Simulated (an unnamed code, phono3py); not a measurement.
**CeO2 (Fm-3m): solver, mesh and scattering choices in phono3py**

Aim: with force constants in hand, see how mesh, solver, isotopes and boundaries change the conductivity of CeO2.

What experiment has found for this phase:
- thermal conductivity 10.8 W/m/K near room temperature (given in “Predicting the lattice thermal conductivity of solids by solving the Boltzmann transport equation: AFLOW - AAPL an automated, accurate and efficient framework”, 2017, arXiv:1611.05481)

Program: the unnamed code and phono3py 4.10.0. Level of theory: DFT PBEsol, scalar-relativistic, plane waves, PAW; PAW set soft_1, in the first sound run; inputs show where later runs differ. Results are calculated unless marked as measured.

### Step 1. Set-up

The structure is cubic, space group Fm-3m (No. 225). Conventional cell: a = 5.399 Å, b = 5.399 Å, c = 5.399 Å, α = 90.00°, β = 90.00°, γ = 90.00°. Nearest to Ce lie 8 O at 2.34 Å. Nearest to O lie 4 Ce at 2.34 Å. Farther neighbours and most contacts between anions are not listed.

Structure file:

```cif
data_structure
_symmetry_space_group_name_H-M 'P 1'
_symmetry_Int_Tables_number 1
_cell_length_a 3.8174
_cell_length_b 3.8174
_cell_length_c 3.8174
_cell_angle_alpha 60.000
_cell_angle_beta 60.000
_cell_angle_gamma 60.000
_cell_volume 39.33
loop_
_atom_site_label
_atom_site_type_symbol
_atom_site_fract_x
_atom_site_fract_y
_atom_site_fract_z
_atom_site_occupancy
Ce1 Ce 0.00000 0.00000 0.00000 1
O2 O 0.25000 0.25000 0.25000 1
O3 O 0.75000 0.75000 0.75000 1
```

### Step 2. The earlier run that gave the force constants

File input.yaml:

```yaml
crystal:
  lattice:
    - [0.0, 2.6992869242, 2.6992869242]
    - [2.6992869242, 0.0, 2.6992869242]
    - [2.6992869242, 2.6992869242, 0.0]
  atoms:
    - { symbol: Ce, position: [0.0, 0.0, 0.0] }
    - { symbol: O, position: [0.25, 0.25, 0.25] }
    - { symbol: O, position: [0.75, 0.75, 0.75] }
kpoints:
  mp_grid: { grid: [12, 12, 12] }
hamiltonian:
  xc: pbesol
  pseudopotentials: { kind: paw, paw: { folder: soft_1 }, xc_functional: pbe }
scf:
  occupations: { method: fixed }
  lower_state_search: "off"
output:
  eigenvalues: true
phonons:
  method: fd
  dielectric: true
  qmesh: [6, 6, 6]
  temperatures: { t_max: 1000, t_step: 50 }
  qpath:
    path:
      - [[0.0, 0.0, 0.0], [0.5, 0.0, 0.5], [0.5, 0.25, 0.75], [0.375, 0.375, 0.75], [0.0, 0.0, 0.0], [0.5, 0.5, 0.5], [0.625, 0.25, 0.625], [0.5, 0.25, 0.75], [0.5, 0.5, 0.5], [0.375, 0.375, 0.75]]
      - [[0.625, 0.25, 0.625], [0.5, 0.0, 0.5]]
    npoints: 10
  third_order: { supercell: [3, 3, 3], pair_cutoff: 2.849 }
  lattice_thermal_conductivity:
    qmesh: [19, 19, 19]
    temperatures: [100.0, 150.0, 200.0, 300.0, 400.0, 500.0, 600.0, 800.0]
    isotope_mass_variance:
      - { species: Ce, variance: 2.25e-05 }
      - { species: O, variance: 3.359e-05 }
    solution: relaxation_time
```

Started as:

```
dft run input.yaml --threads 18 --pin off --max-ram 92160MiB --backend cuda --events-out ev --progress --plain --runs-dir out --max-vram 78GiB
```

Elapsed: 5.5 min, on 1 × NVIDIA GB200 with 18 threads of Arm Neoverse V2, shared host; peak memory 6.3 GiB.

Numbers from this step:

| Quantity | Value |
| --- | --- |
| highest frequency | 571 cm⁻¹ |
| κ at 300 K (relaxation time) | 16.06 W/m/K |
| dipole term | run |
| third-order blocks | 159 |

### Step 3. Relaxation-time solution

The base run: each mode relaxes on its own with natural isotopes, and rates are split into normal and umklapp parts.

This step: DFT PBEsol, scalar-relativistic, plane waves, PAW; PAW set soft_1; phono3py on the unnamed code's force constants (phono3py 4.10.0).

File phono3py.yaml:

```yaml
phono3py:
  version: "4.10.0"
  frequency_unit_conversion_factor: 15.633302
  symmetry_tolerance: 1.00000e-05

physical_unit:
  atomic_mass: "AMU"
  length: "angstrom"

space_group:
  type: "Fm-3m"
  number: 225
  Hall_symbol: "-F 4 2 3"

primitive_matrix:
- [  1.000000000000000,  0.000000000000000,  0.000000000000000 ]
- [  0.000000000000000,  1.000000000000000,  0.000000000000000 ]
- [  0.000000000000000,  0.000000000000000,  1.000000000000000 ]

supercell_matrix:
- [   3,   0,   0 ]
- [   0,   3,   0 ]
- [   0,   0,   3 ]

# [primitive_cell block left out]
unit_cell:
  lattice:
  - [     0.000000000000000,     2.699286924200000,     2.699286924200000 ] # a
  - [     2.699286924200000,     0.000000000000000,     2.699286924200000 ] # b
  - [     2.699286924200000,     2.699286924200000,     0.000000000000000 ] # c
  points:
  - symbol: Ce # 1
    coordinates: [  0.000000000000000,  0.000000000000000,  0.000000000000000 ]
    mass: 140.116000
    reduced_to: 1
  - symbol: O # 2
    coordinates: [  0.250000000000000,  0.250000000000000,  0.250000000000000 ]
    mass: 15.999000
    reduced_to: 2
  - symbol: O # 3
    coordinates: [  0.750000000000000,  0.750000000000000,  0.750000000000000 ]
    mass: 15.999000
    reduced_to: 3

# [supercell block left out]
phonon_supercell_matrix:
- [   6,   0,   0 ]
- [   0,   6,   0 ]
- [   0,   0,   6 ]

# [phonon_primitive_cell block left out]
# [phonon_supercell block left out]
nac:
  born_effective_charge:
  - # 1 (Ce)
    - [  5.766628302692746,  0.000000000000000,  0.000000000000000 ]
    - [  0.000000000000000,  5.766628302692746,  0.000000000000000 ]
    - [  0.000000000000000,  0.000000000000000,  5.766628302692746 ]
  - # 2 (O)
    - [ -2.883314151346373,  0.000000000000000,  0.000000000000000 ]
    - [  0.000000000000000, -2.883314151346373,  0.000000000000000 ]
    - [  0.000000000000000,  0.000000000000000, -2.883314151346373 ]
  - # 3 (O)
    - [ -2.883314151346373,  0.000000000000000,  0.000000000000000 ]
    - [  0.000000000000000, -2.883314151346373,  0.000000000000000 ]
    - [  0.000000000000000,  0.000000000000000, -2.883314151346373 ]
  dielectric_constant:
    - [  7.840627509700767,  0.000000000000000,  0.000000000000000 ]
    - [  0.000000000000000,  7.840627509700767,  0.000000000000000 ]
    - [  0.000000000000000,  0.000000000000000,  7.840627509700767 ]
  unit_conversion_factor: 14.399645
```

Started as:

```
phono3py phono3py.yaml --mesh 19 19 19 --br --isotope --nu --ts 100 150 200 300 400 500 600 800
```

Output:

```text
Rust backend (phonors) using rayon (8 threads).
Running in phono3py.load mode.
Spglib version 2.8.0
----------------------------- General settings -----------------------------
Run mode: conductivity-RTA
HDF5 data compression filter: gzip
Crystal structure was read from "phono3py.yaml".
Supercell (dim): [3 3 3]
Phonon supercell (dim-fc2): [6 6 6]
Primitive matrix:
  [1. 0. 0.]
  [0. 1. 0.]
  [0. 0. 1.]
Spacegroup: Fm-3m (225)
Use -v option to watch primitive cell, unit cell, and supercell structures.
NAC parameters were read from "phono3py.yaml".
fc3 was read from "fc3.hdf5".
fc2 was read from "fc2.hdf5".
----------------------------- Force constants ------------------------------
Max drift of fc3: -0.00000100 (xzy) -0.00000100 (xzy) -0.00000100 (xyz)
Max drift of fc2: -0.00001600 (xx) -0.00001600 (xx)
--------------------------- Calculation settings ---------------------------
Non-analytical term correction (NAC): True
NAC unit conversion factor:  14.39964
BZ integration: Tetrahedron-method
Temperature:  100.0  150.0  200.0  300.0  400.0 ... 800.0
Cutoff frequency: 0.01
Mesh sampling: [ 19 19 19 ]
Generating grid system ... [ 19 19 19 ]
fc3-r2q-transformation over three atoms: True
--------------------------- Phonon calculations ----------------------------
Use NAC by Gonze et al. (no real space sum in current implementation)
  PRB 50, 13035(R) (1994), PRB 55, 10355 (1997)
  G-cutoff distance: 1.22, Number of G-points: 307, Lambda: 0.36
Running harmonic phonon calculations...
-------------------- Lattice thermal conductivity (RTA) --------------------
Running heat capacity calculations...
Running velocity calculations...
Running isotope scattering calculations with tetrahedron method...
======================= Grid point 0 (1/220) =======================
q-point: ( 0.00  0.00  0.00)
Boundary mean free path (millimeter): 1000.000
Mass variance parameters: 2.25e-05 3.36e-05 3.36e-05
Number of triplets: 220
Frequency     group velocity (x, y, z)     |gv|
  -0.008   (   0.000    0.000    0.000)    0.000
  -0.008   (   0.000    0.000    0.000)    0.000
  -0.008   (   0.000    0.000    0.000)    0.000
   8.313   (   0.000    0.000    0.000)    0.000
   8.313   (   0.000    0.000    0.000)    0.000
   8.313   (   0.000    0.000    0.000)    0.000
  12.987   (   0.000    0.000    0.000)    0.000
  12.987   (   0.000    0.000    0.000)    0.000
  12.987   (   0.000    0.000    0.000)    0.000
======================= Grid point 1 (2/220) =======================
q-point: ( 0.05  0.00  0.00)
Boundary mean free path (millimeter): 1000.000
Mass variance parameters: 2.25e-05 3.36e-05 3.36e-05
Number of triplets: 670
Frequency     group velocity (x, y, z)     |gv|
   0.629   ( -21.257   21.257   21.257)   36.818
   0.629   ( -21.257   21.257   21.257)   36.818
   1.027   ( -34.821   34.821   34.821)   60.311
   8.336   (  -1.549    1.549    1.549)    2.683
   8.336   (  -1.549    1.549    1.549)    2.683
  12.956   (   2.086   -2.086   -2.086)    3.613
  12.956   (   2.086   -2.086   -2.086)    3.613
[...]
[217 grid points left out]
======================= Grid point 1647 (220/220) =======================
q-point: (-0.26  0.47  0.21)
Boundary mean free path (millimeter): 1000.000
Mass variance parameters: 2.25e-05 3.36e-05 3.36e-05
Number of triplets: 1810
Frequency     group velocity (x, y, z)     |gv|
[...]
5.748   (  -0.554   27.798   -0.000)   27.804
   5.940   (  12.171  -20.580    0.000)   23.910
   6.056   (  -5.989    2.630    0.000)    6.541
   6.429   ( -20.136   -9.102    0.000)   22.098
  10.548   (   1.099   48.241   -0.000)   48.253
  11.021   (  -2.583  -45.179    0.000)   45.252
  13.850   (   2.460    2.547   -0.000)    3.541
  16.652   (   2.590   -1.619   -0.000)    3.054
=================== End of collection of collisions ===================
----------- Thermal conductivity (W/m-k) with tetrahedron method -----------
#  T(K)        xx         yy         zz         yz         xz         xy
  100.0      62.370     62.370     62.370     -0.000     -0.000      0.000
  150.0      34.204     34.204     34.204     -0.000     -0.000      0.000
  200.0      24.168     24.168     24.168     -0.000     -0.000      0.000
  300.0      15.555     15.555     15.555     -0.000     -0.000      0.000
  400.0      11.550     11.550     11.550     -0.000     -0.000      0.000
  500.0       9.203      9.203      9.203     -0.000     -0.000      0.000
  600.0       7.654      7.654      7.654     -0.000     -0.000      0.000
  800.0       5.730      5.730      5.730     -0.000     -0.000      0.000

Thermal conductivity related properties were written into
"kappa-m191919.hdf5".
Summary of calculation was written in "phono3py.yaml".
```

Run time: 97 s. Hardware: 8 threads of AMD EPYC 7R43, shared host; peak memory 0.17 GiB.

This step gave:

| Property | Result |
| --- | --- |
| κ at 300 K | 15.55 W/m/K |
| κ xx, yy, zz at 300 K | 15.55, 15.55, 15.55 W/m/K |
| normal share of three-phonon scattering at 300 K | 0.454 |

W/m/K. Kappa, by row:

```
T (K)     xx     yy     zz  yz  xz  xy
  100  62.37  62.37  62.37   0   0   0
  150   34.2   34.2   34.2   0   0   0
  200  24.17  24.17  24.17   0   0   0
  300  15.55  15.55  15.55   0   0   0
  400  11.55  11.55  11.55   0   0   0
  500  9.203  9.203  9.203   0   0   0
  600  7.654  7.654  7.654   0   0   0
  800   5.73   5.73   5.73   0   0   0
```

Lattice thermal conductivity, xx against temperature:

```
temperature (K)  lattice thermal conductivity, xx (W/m/K)
            100                                      62.4
            150                                      34.2
            200                                      24.2
            300                                      15.6
            400                                      11.6
            500                                      9.20
            600                                      7.65
            800                                      5.73
```

Table of mean scattering rate at 300 K by frequency:

```csv
frequency (THz),normal (1/ps),umklapp (1/ps)
0.36,0.0102,7.4e-4
1.07,0.0247,0.0052
1.78,0.051,0.021
2.50,0.0845,0.059
3.21,0.116,0.14
3.93,0.133,0.222
4.64,0.15,0.189
5.35,0.207,0.237
6.07,0.27,0.377
6.78,0.422,0.701
7.50,0.532,0.698
8.21,0.45,0.457
8.92,0.546,0.618
9.64,0.712,0.92
10.35,0.601,0.782
11.07,0.652,0.746
11.78,0.748,0.902
12.49,0.653,0.805
13.21,0.672,0.926
13.92,0.707,1.42
14.64,-,-
15.35,1.1,1.37
16.06,1.1,1.26
16.78,0.85,1.66
```

The base value at 300 K is 15.6 W/(m K).

The lattice thermal conductivity, xx is 15.6 W/m/K at 300 K, going as T^-1.0 above 200 K.

### Step 4. Two programs, one set of constants

This step: DFT PBEsol, scalar-relativistic, plane waves, PAW; PAW set soft_1 (unnamed code).

The unnamed code's figure includes its coherence part. Comparison, by row:

| T (K) | unnamed-code RTA (W/m/K) | phono3py RTA (W/m/K) | difference (%) |
| --- | --- | --- | --- |
| 100 | 63.15 | 62.37 | -1.24 |
| 150 | 34.71 | 34.2 | -1.47 |
| 200 | 24.66 | 24.17 | -1.99 |
| 300 | 16.06 | 15.55 | -3.18 |
| 400 | 12.07 | 11.55 | -4.31 |
| 500 | 9.726 | 9.203 | -5.38 |
| 600 | 8.177 | 7.654 | -6.4 |
| 800 | 6.249 | 5.73 | -8.31 |

### Step 5. Without isotopes, third order supercell 3×3×3, supercell 6×6×6

Leaving out the isotope term shows how much the natural mass disorder scatters.

This step: DFT PBEsol, scalar-relativistic, plane waves, PAW; PAW set soft_1; phono3py on the unnamed code's force constants (phono3py 4.10.0).

phono3py.yaml is that of step 3.

Started as:

```
phono3py phono3py.yaml --mesh 19 19 19 --br --ts 100 150 200 300 400 500 600 800
```

Output:

```text
[banner, memory and clock lines left out]
Rust backend (phonors) using rayon (8 threads).
Running in phono3py.load mode.
Spglib version 2.8.0
----------------------------- General settings -----------------------------
Run mode: conductivity-RTA
HDF5 data compression filter: gzip
Crystal structure was read from "phono3py.yaml".
Supercell (dim): [3 3 3]
Phonon supercell (dim-fc2): [6 6 6]
Primitive matrix:
  [1. 0. 0.]
  [0. 1. 0.]
  [0. 0. 1.]
Spacegroup: Fm-3m (225)
Use -v option to watch primitive cell, unit cell, and supercell structures.
NAC parameters were read from "phono3py.yaml".
fc3 was read from "fc3.hdf5".
fc2 was read from "fc2.hdf5".
----------------------------- Force constants ------------------------------
Max drift of fc3: -0.00000100 (xzy) -0.00000100 (xzy) -0.00000100 (xyz)
Max drift of fc2: -0.00001600 (xx) -0.00001600 (xx)
--------------------------- Calculation settings ---------------------------
Non-analytical term correction (NAC): True
NAC unit conversion factor:  14.39964
BZ integration: Tetrahedron-method
Temperature:  100.0  150.0  200.0  300.0  400.0 ... 800.0
Cutoff frequency: 0.01
Mesh sampling: [ 19 19 19 ]
Generating grid system ... [ 19 19 19 ]
fc3-r2q-transformation over three atoms: True
--------------------------- Phonon calculations ----------------------------
  PRB 50, 13035(R) (1994), PRB 55, 10355 (1997)
  G-cutoff distance: 1.22, Number of G-points: 307, Lambda: 0.36
Running harmonic phonon calculations...
-------------------- Lattice thermal conductivity (RTA) --------------------
Running heat capacity calculations...
Running velocity calculations...
======================= Grid point 0 (1/220) =======================
q-point: ( 0.00  0.00  0.00)
Boundary mean free path (millimeter): 1000.000
Number of triplets: 220
Frequency     group velocity (x, y, z)     |gv|
  -0.008   (   0.000    0.000    0.000)    0.000
  -0.008   (   0.000    0.000    0.000)    0.000
  -0.008   (   0.000    0.000    0.000)    0.000
   8.313   (   0.000    0.000    0.000)    0.000
   8.313   (   0.000    0.000    0.000)    0.000
   8.313   (   0.000    0.000    0.000)    0.000
  12.987   (   0.000    0.000    0.000)    0.000
  12.987   (   0.000    0.000    0.000)    0.000
  12.987   (   0.000    0.000    0.000)    0.000
======================= Grid point 1 (2/220) =======================
q-point: ( 0.05  0.00  0.00)
Boundary mean free path (millimeter): 1000.000
Number of triplets: 670
Frequency     group velocity (x, y, z)     |gv|
   0.629   ( -21.257   21.257   21.257)   36.818
   0.629   ( -21.257   21.257   21.257)   36.818
   1.027   ( -34.821   34.821   34.821)   60.311
   8.336   (  -1.549    1.549    1.549)    2.683
   8.336   (  -1.549    1.549    1.549)    2.683
  12.956   (   2.086   -2.086   -2.086)    3.613
  12.956   (   2.086   -2.086   -2.086)    3.613
[...]
[217 grid points left out]
======================= Grid point 1647 (220/220) =======================
q-point: (-0.26  0.47  0.21)
Boundary mean free path (millimeter): 1000.000
Number of triplets: 1810
Frequency     group velocity (x, y, z)     |gv|
[...]
5.748   (  -0.554   27.798   -0.000)   27.804
   5.940   (  12.171  -20.580    0.000)   23.910
   6.056   (  -5.989    2.630    0.000)    6.541
   6.429   ( -20.136   -9.102    0.000)   22.098
  10.548   (   1.099   48.241   -0.000)   48.253
  11.021   (  -2.583  -45.179    0.000)   45.252
  13.850   (   2.460    2.547   -0.000)    3.541
  16.652   (   2.590   -1.619   -0.000)    3.054
=================== End of collection of collisions ===================
----------- Thermal conductivity (W/m-k) with tetrahedron method -----------
#  T(K)        xx         yy         zz         yz         xz         xy
  100.0      63.062     63.062     63.062     -0.000     -0.000      0.000
  150.0      34.397     34.397     34.397     -0.000     -0.000      0.000
  200.0      24.261     24.261     24.261     -0.000     -0.000      0.000
  300.0      15.592     15.592     15.592     -0.000     -0.000      0.000
  400.0      11.572     11.572     11.572     -0.000     -0.000      0.000
  500.0       9.217      9.217      9.217     -0.000     -0.000      0.000
  600.0       7.664      7.664      7.664     -0.000     -0.000      0.000
  800.0       5.736      5.736      5.736     -0.000     -0.000      0.000

Thermal conductivity related properties were written into
"kappa-m191919.hdf5".
Summary of calculation was written in "phono3py.yaml".
```

Wall time 93 s (8 threads); peak memory 0.17 GiB.

Numbers from this step:

| Item | Value |
| --- | --- |
| κ at 300 K | 15.59 W/m/K |
| κ xx, yy, zz at 300 K | 15.59, 15.59, 15.59 W/m/K |

W/m/K. Kappa, by row:

```
T (K)     xx     yy     zz  yz  xz  xy
  100  63.06  63.06  63.06   0   0   0
  150   34.4   34.4   34.4   0   0   0
  200  24.26  24.26  24.26   0   0   0
  300  15.59  15.59  15.59   0   0   0
  400  11.57  11.57  11.57   0   0   0
  500  9.217  9.217  9.217   0   0   0
  600  7.664  7.664  7.664   0   0   0
  800  5.736  5.736  5.736   0   0   0
```

κ at 300 K goes from 15.6 in the base run to 15.6 W/(m K).

(Part 1 of 5 ends here.)

[Logs are printed without paths, hosts, clocks, repeated set-up lines and the standing remarks that a program may print on its own settings, such as how far it seeks lower states.]

[Hosts, paths, dates, database ids (printed as entryN), source tags and the programs' standing remarks are cut or masked in the printed files.]

[A step with changed settings may run another functional than the one named; its input shows which.]
